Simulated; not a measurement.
# Optical response of a layer of YLuI2 (model structure), part 2 of 2

Wanted: the polarisability per area and the absorbance of a YLuI2 (model structure) sheet. The structure is a model built here, which may or may not match a known phase.

DFT, PBE, plane-wave PAW, default files, scalar-relativistic, independent-particle optical response without local fields.

So far: Starting point; Relaxation.

## Step 3: Ground state and bands

The self-consistent density comes first; it also tells whether there is a gap, which decides the occupations and the need for a Drude term.

This step: DFT, PBE, plane-wave PAW, default files, scalar-relativistic, ground state.

The input, input.yaml:

```yaml
crystal:
  lattice:
    - [3.900043323, 0.0, 0.0]
    - [-1.9500216615, 3.3775365936, 0.0]
    - [0.0, 0.0, 37.92243393]
  atoms:
    - { symbol: Lu, position: [0.6666666667, 0.3333333333, 0.3410353115] }
    - { symbol: I, position: [0.0, 0.0, 0.39714751] }
    - { symbol: I, position: [0.6666666667, 0.3333333333, 0.2114290288] }
    - { symbol: "Y", position: [0.0, 0.0, 0.2681533761] }
  periodic: [true, true, false]
kpoints:
  mp_grid: { grid: [8, 8, 1] }
  band_path:
    path:
      - [0.0, 0.0, 0.0]
      - [0.5, 0.0, 0.0]
      - [0.33333333, 0.33333333, 0.0]
      - [0.0, 0.0, 0.0]
    npoints: 20
scf:
  occupations: { method: fermi_dirac, width: 0.05 }
  n_extra_bands: 8
hamiltonian:
  xc: pbe
  pseudopotentials: { kind: paw }
output:
  forces: true
  stress: true
  populations: true
  write_bands: true
```

Launch:

```sh
$ dft run input.yaml --threads 4 --pin off --max-ram 8192MiB --backend cpu --events-out ev --progress --plain --runs-dir out
```

Numbers of over 12 decimals in the logs are rounded to 6 here.

The log of the run:

```text
Lu: projections on atomic orbitals take those of the free atom [Kr 4d10] 4f14 5s2 5p6 5d1 6s2, of charge +0.00 (hamiltonian.pseudopotentials.projection_atoms); the dataset's partial waves leave at most 5.1e-5 of an orbital's norm unspanned inside its sphere
[...]
Crystal: 4 atoms, lattice volume = 499.535 Å³
Basis set: ecut = 420 eV, 9883 PW (Γ), exchange–correlation on 54×54×512 points (8 copies of the dense FFT grid, shifted against one another)
Bands: 43, of which v1, the nominal top of the filled ones, is band 35 counted from 1 (34 counted from 0)
Symmetry: 6 space group operations
[...]
k-points: 10 of 64 (time reversal used)
[...]
SCF iter   1: F=—  HF=-33610.083807 eV  |F-HF|=—  |Δ(HF+E_count)|=         —  Δρ=1.88e-3  dr2=1.42e-1  ethr=1.77e-3  ⟨swp⟩=11.7  Hψ=2424  notcnv=0
[...]
SCF iter  10: F=-33610.082104 eV  HF=-33610.082104 eV  |F-HF|=4.20e-8  |Δ(HF+E_count)|=   2.71e-7  Δρ=2.80e-6  dr2=7.68e-8  ethr=1.43e-10  ⟨swp⟩=18.4  Hψ=3446  notcnv=0
SCF 1 converged in 10 iterations: F = -33610.082104 eV  dr2 = 7.68e-8
[...]
NSCF: frozen V_eff on 61 k-points
SCF converged after 10 iterations
Free energy (F): -33610.082104 eV
[...]
Internal energy: -33610.031039 eV  (E = F + TS)
E sigma→0 (E₀):  -33610.056572 eV
Entropy (-TS):   -0.051065 eV (-12.766 meV/atom)
Fermi energy:    -4.224655 eV
[...]
--- Forces (eV/Å), atoms counted from 1 ---
  atom   1  Lu     0.00000000    -0.00000000     0.00397158
  atom   2  I      0.00000000    -0.00000000    -0.00414403
  atom   3  I      0.00000000     0.00000000    -0.00071847
  atom   4  Y      0.00000000     0.00000000     0.00093405
  max |Σ_I F_I| component: 4.31e-5 eV/Å
--- 2D stress c σ (N/m, compression-positive) ---
       -0.021651       0.000000       0.000000
        0.000000      -0.021651       0.000000
        0.000000       0.000000       0.000000
  P = ½ c Tr σ = -0.0217 N/m
--- Band table (eV; the first three rows and the last of 10) ---
  k-point 0: bands = [... 31 lower, -6.1617, -6.0321, -6.0321, -4.6771, -2.6568, -2.6568, -2.5429, -2.3348, ... 4 higher]
  k-point 1: bands = [... 31 lower, -6.2898, -6.1591, -6.0102, -4.5268, -3.0431, -2.8694, -2.6029, -2.1622, ... 4 higher]
  k-point 2: bands = [... 31 lower, -6.5811, -6.4457, -5.9076, -4.2466, -3.6540, -3.3573, -2.3479, -1.8643, ... 4 higher]
  k-point 9: bands = [... 31 lower, -7.9079, -7.7321, -4.8464, -4.5262, -4.1683, -2.7690, -2.5434, -1.1031, ... 4 higher]
  the weakly bound empty levels are not read free of the cell's end (no_gap_told)
--- Löwdin populations: 4 sites ---
  site symbol       q [e]
     0     Lu     24.7807
     1      I     17.0712
     2      I     17.1012
     3      Y     10.7655
  spilling = 0.004020 (of n_electrons = 70.000000)
```

The job ended after 13 s (4 threads of Intel Xeon Platinum 8488C (Sapphire Rapids), shared host; peak memory 1.4 GiB; 52 s of CPU time).

Numbers from this step:

```
free energy         : -33610.0821 eV
Fermi energy        : -4.225 eV
electrons           : 70
symmetry operations : 6
gap on the path     : 0 eV
```

There are states at the Fermi level within the smearing, so the occupations stay smeared and the carriers get a Drude term.

The electronic bands at the labelled points (eV, zero at the Fermi level; # counts the bands kept):

```tsv
point	#12	#13	#14	#15	#16	#17	#18	#19
Γ	-1.94	-1.81	-1.81	-0.45	1.57	1.57	1.68	1.89
halfway	-2.36	-2.22	-1.68	-0.02	0.57	0.87	1.88	2.36
M	-2.73	-2.58	-0.85	-0.61	-0.29	1.13	2.16	3.13
halfway	-3.48	-3.30	-0.73	-0.46	-0.01	1.37	1.76	3.29
K	-3.66	-3.49	-0.54	-0.23	0.02	1.50	1.72	2.99
halfway	-2.80	-2.63	-1.54	0.15	0.46	0.82	1.77	2.49
Γ	-1.94	-1.81	-1.81	-0.45	1.57	1.57	1.68	1.89
```

## Step 4: Spectrum

The spectrum is a sum over vertical transitions between filled and empty bands at the fixed density, so many empty bands are needed.

This step: DFT, PBE, plane-wave PAW, default files, scalar-relativistic, independent-particle optical response without local fields.

input.yaml, the sections that differ from step 3:

```yaml
kpoints:
  mp_grid: { grid: [10, 10, 1] }
scf:
  occupations: { method: fermi_dirac, width: 0.05 }
output:
  optics:
    e_range: [0, 20]
    de: 0.05
    sigma: 0.05
    drude_damping: 0.1
    nscf_kmesh: { grid: [18, 18, 1] }
    bands: { spectra_wanted_up_to: 20 }
# crystal, hamiltonian: as in step 3
```

The log of the run:

```text
[...]
Crystal: 4 atoms, lattice volume = 499.535 Å³
Basis set: ecut = 420 eV, 9883 PW (Γ)
Bands: 42, of which v1, the nominal top of the filled ones, is band 35 counted from 1 (34 counted from 0)
Symmetry: 6 space group operations
[...]
k-points: 14 of 100 (time reversal used)
[...]
SCF iter   1: F=—  HF=-33610.082031 eV  |F-HF|=—  |Δ(HF+E_count)|=         —  Δρ=1.82e-3  dr2=1.15e-1  ethr=1.77e-3  ⟨swp⟩=11.9  Hψ=3337  notcnv=0  defer=1
[...]
SCF iter  15: F=-33610.081667 eV  HF=-33610.081667 eV  |F-HF|=9.46e-11  |Δ(HF+E_count)|=  1.38e-10  Δρ=1.89e-8  dr2=2.74e-12  ethr=1.00e-12  ⟨swp⟩=17.6  Hψ=2839  notcnv=0
SCF 1 converged in 15 iterations: F = -33610.081667 eV  dr2 = 2.74e-12
[...]
WARN: output.optics: on 2 of the rows wanted, those up to 20.000 eV, the energy-loss function is not bounded in the bands left out, and is left empty along some axis. In full: what the bands over the 207 summed would add to eps1, eps2 and the energy-loss function is held between a lower and an upper bound (5 Lanczos steps). eps1, eps2 and their loss function (loss_summed_bands) are given on every row as the summed ba [...]
SCF converged after 15 iterations
Free energy (F): -33610.081667 eV
[...]
Internal energy: -33610.033114 eV  (E = F + TS)
E sigma→0 (E₀):  -33610.057390 eV
Entropy (-TS):   -0.048553 eV (-12.138 meV/atom)
Fermi energy:    -4.222397 eV
[...]
--- Band table (eV; the first three rows and the last of 14) ---
  k-point 0: bands = [... 31 lower, -6.1695, -6.0204, -6.0204, -4.6727, -2.6501, -2.6501, -2.5409, -2.3339, ... 3 higher]
  k-point 1: bands = [... 31 lower, -6.2536, -6.1036, -6.0237, -4.5744, -2.9179, -2.7689, -2.6230, -2.2032, ... 3 higher]
  k-point 2: bands = [... 31 lower, -6.4651, -6.3119, -5.9609, -4.3346, -3.4077, -3.2015, -2.4626, -2.0063, ... 3 higher]
  k-point 13: bands = [... 31 lower, -7.9151, -7.7151, -4.8824, -4.4071, -4.1796, -2.7781, -2.5337, -1.2072, ... 3 higher]
  the weakly bound empty levels are not read free of the cell's end (no_gap_told)
```

Elapsed: 5.3 min, on 4 threads; peak memory 3.5 GiB; 18 min of CPU time.

Numbers from this step:

```
strongest absorbance peak                           : 5.593 eV
peak absorbance                                     : 20.20 %
bands summed                                        : 207
spectra valid up to                                 : 30.11 eV
program's estimate of the k-sum error in Im epsilon : 0.56 %
electrons in the f-sum                              : 50.57
```

The absorbance of the free sheet, E ∥ x or y has structure finer than the step of the table below, so its rows give means over 0.5 eV, whole bins alone (the curve runs from 0.3 to 20 eV). Peaks (eV: height): 4.05: 17.0, 5.60: 20.2, 6.45: 18.6, 6.95: 16.8, 7.75: 19.3, 8.50: 17.8, 9.70: 14.9.

Table of absorbance of the free sheet, E ∥ x or y by photon energy; means over each step:

```tsv
photon energy (eV)	absorbance of the free sheet, E ∥ x or y (%)
1.0	3.72
1.5	4.47
2.0	4.99
2.5	3.24
3.0	4.60
3.5	8.48
4.0	12.5
4.5	7.81
5.0	12.6
5.5	17.5
6.0	15.6
6.5	16.5
7.0	15.3
7.5	16.4
8.0	16.5
8.5	15.5
9.0	12.4
9.5	13.5
10.0	13.0
10.5	10.1
11.0	9.09
11.5	8.61
12.0	7.45
12.5	6.09
13.0	5.38
13.5	4.50
14.0	4.12
14.5	3.69
15.0	3.48
15.5	3.42
16.0	2.95
16.5	2.64
17.0	2.36
17.5	2.46
18.0	2.36
18.5	2.05
19.0	1.74
19.5	1.73
```

The Im polarisability per area, E ∥ x or y has structure finer than the step of the table below, so its rows give means over 0.5 eV, whole bins alone (the curve runs from 0.3 to 20 eV). Peaks (eV: height): 0.85: 10.7, 1.70: 7.78, 4.05: 8.02, 5.60: 7.21, 7.75: 4.93.

The Im polarisability per area, E ∥ x or y by photon energy; means over each step:

photon energy (eV), Im polarisability per area, E ∥ x or y (Å) and a bar:
```
      1.0        6.3 ##############################
      1.5        4.8 #######################
      2.0        4.2 ####################
      2.5        2.2 ##########
      3.0        2.5 ###########
      3.5        4.2 ###################
      4.0        5.7 ###########################
      4.5        3.0 ##############
      5.0        4.6 #####################
      5.5        6.1 #############################
      6.0        4.9 #######################
      6.5        4.8 #######################
      7.0        4.1 ###################
      7.5        4.1 ###################
      8.0        4.0 ##################
      8.5        3.4 ################
      9.0        2.5 ###########
      9.5        2.6 ############
     10.0        2.4 ###########
     10.5        1.7 ########
     11.0        1.4 ######
     11.5        1.3 ######
     12.0        1.1 ####
     12.5        0.8 ###
     13.0        0.7 ###
     13.5        0.5 ##
     14.0        0.5 ##
     14.5        0.4 #
     15.0        0.4 #
     15.5        0.4 #
     16.0        0.3 #
     16.5        0.3 #
     17.0        0.2 
     17.5        0.2 
     18.0        0.2 
     18.5        0.2 
     19.0        0.1 
     19.5        0.1
```

Re polarisability per area, E ∥ x or y against photon energy:

```tsv
photon energy (eV)	Re polarisability per area, E ∥ x or y (Å)
0.5	-23.5
1.0	-3.80
1.5	2.51
2.0	1.30
2.5	0.799
3.0	4.59
3.5	3.92
4.0	3.78
4.5	1.91
5.0	3.54
5.5	2.26
6.0	0.337
6.5	-0.590
7.0	-0.715
7.5	-0.0592
8.0	-1.68
8.5	-1.36
9.0	-2.00
9.5	-1.31
10.0	-1.99
10.5	-1.82
11.0	-1.61
11.5	-1.49
12.0	-1.57
12.5	-1.42
13.0	-1.26
13.5	-1.19
14.0	-1.06
14.5	-0.936
15.0	-0.803
15.5	-0.773
16.0	-0.707
16.5	-0.655
17.0	-0.561
17.5	-0.499
18.0	-0.485
18.5	-0.419
19.0	-0.377
19.5	-0.308
20.0	-0.252
```

## Step 5: Results

* gap on the path: 0 eV
* strongest absorbance peak: 5.59 eV
* peak absorbance: 20.2 %

What this shows: At this level (PBE, independent particles) the YLuI2 sheet is metallic or nearly so and absorbs 4.8 % of green light at normal incidence. In the base run the highest peak of the absorbance, the carriers’ rise at the lowest energies apart, is 20.2 % of normally incident light, at 5.59 eV (E ∥ x, up to 20 eV). The carriers' damping of 0.1 eV is typed, not computed; it shapes the response at the lowest energies. Spin-orbit coupling is left out although heavy atoms are present. In the base run the cell is 37.9 Å high, and the in-plane polarisability is (ε − 1) times that height over 4π; a run in another cell uses its own height. The Fermi-Dirac width of 0.05 eV acts as an electron temperature of 580 K in the carriers' term. Besides steps told in other documents, this task had 1 step that ran out of time; those not told in a step above aren't shown.

[Logs are printed without paths, hosts, clocks, repeated set-up lines and the standing remarks that a program may print on its own settings, such as how far it seeks lower states.]

[Hosts, paths, dates, database ids (printed as entryN), source tags and the programs' standing remarks are cut or masked in the printed files.]
